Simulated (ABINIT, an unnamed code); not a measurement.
An input for ABINIT 10.8.3.22 (patched build) (Ca2H6Os (Fm-3m)):

```
acell 3*1.0 Angstrom
rprim 
  0.000000000000 3.614821300000 3.614821300000
  3.614821300000 0.000000000000 3.614821300000
  3.614821300000 3.614821300000 0.000000000000
ntypat 3
znucl 20 1 76
natom 9
typat 1 1 2 2 2 2 2 2 3
xred 
  0.250000000000 0.250000000000 0.250000000000
  0.750000000000 0.750000000000 0.750000000000
  0.762819760000 0.237180240000 0.237180240000
  0.237180240000 0.762819760000 0.762819760000
  0.237180240000 0.762819760000 0.237180240000
  0.762819760000 0.237180240000 0.762819760000
  0.237180240000 0.237180240000 0.762819760000
  0.762819760000 0.762819760000 0.237180240000
  0.000000000000 0.000000000000 0.000000000000
pp_dirpath "pseudos"
pseudos "Ca.upf, H.upf, Os.upf"
ecut 33
ngkpt 6 6 6
nshiftk 1
shiftk 0 0 0
kptopt 1
chksymbreak 0
nband 29
occopt 1
tolvrs 1e-10
nstep 60
prtwf 0
optforces 0
optstress 0
indata_prefix "in"
outdata_prefix "out"
tmpdata_prefix "tmp"
```

```sh
abinit run.abi > log
```

**Question.** Estimate wall time and host memory on 1 MPI rank of Intel Xeon Platinum 8559C (Emerald Rapids), shared host.

It took 2.2 min; on shared hardware allow 65 s to 4.3 min. Peak host memory was 0.13 GiB.

[Paths, hosts, dates, memory and timing lines, banners, echoed tables and standing remarks are left out of the program output.]

[Logs are printed without paths, hosts, clocks, repeated set-up lines and the standing remarks that a program may print on its own settings, such as how far it seeks lower states.]

[Runs of the session that timed out or met a known fault of the program may be left out.]

[Hosts, paths, dates, database ids (printed as entryN), source tags and the programs' standing remarks are cut or masked in the printed files.]

[G0W0 gaps are taken among the corrected bands and points alone; a level outside them can change the order at an edge.]

[Where the unnamed code stands beside ABINIT at settings called matched, ABINIT's density can come from a denser mesh and the files from another edition; pairs whose starting gaps differed by over 0.03 eV were left out, so agreement reads better than it is.]
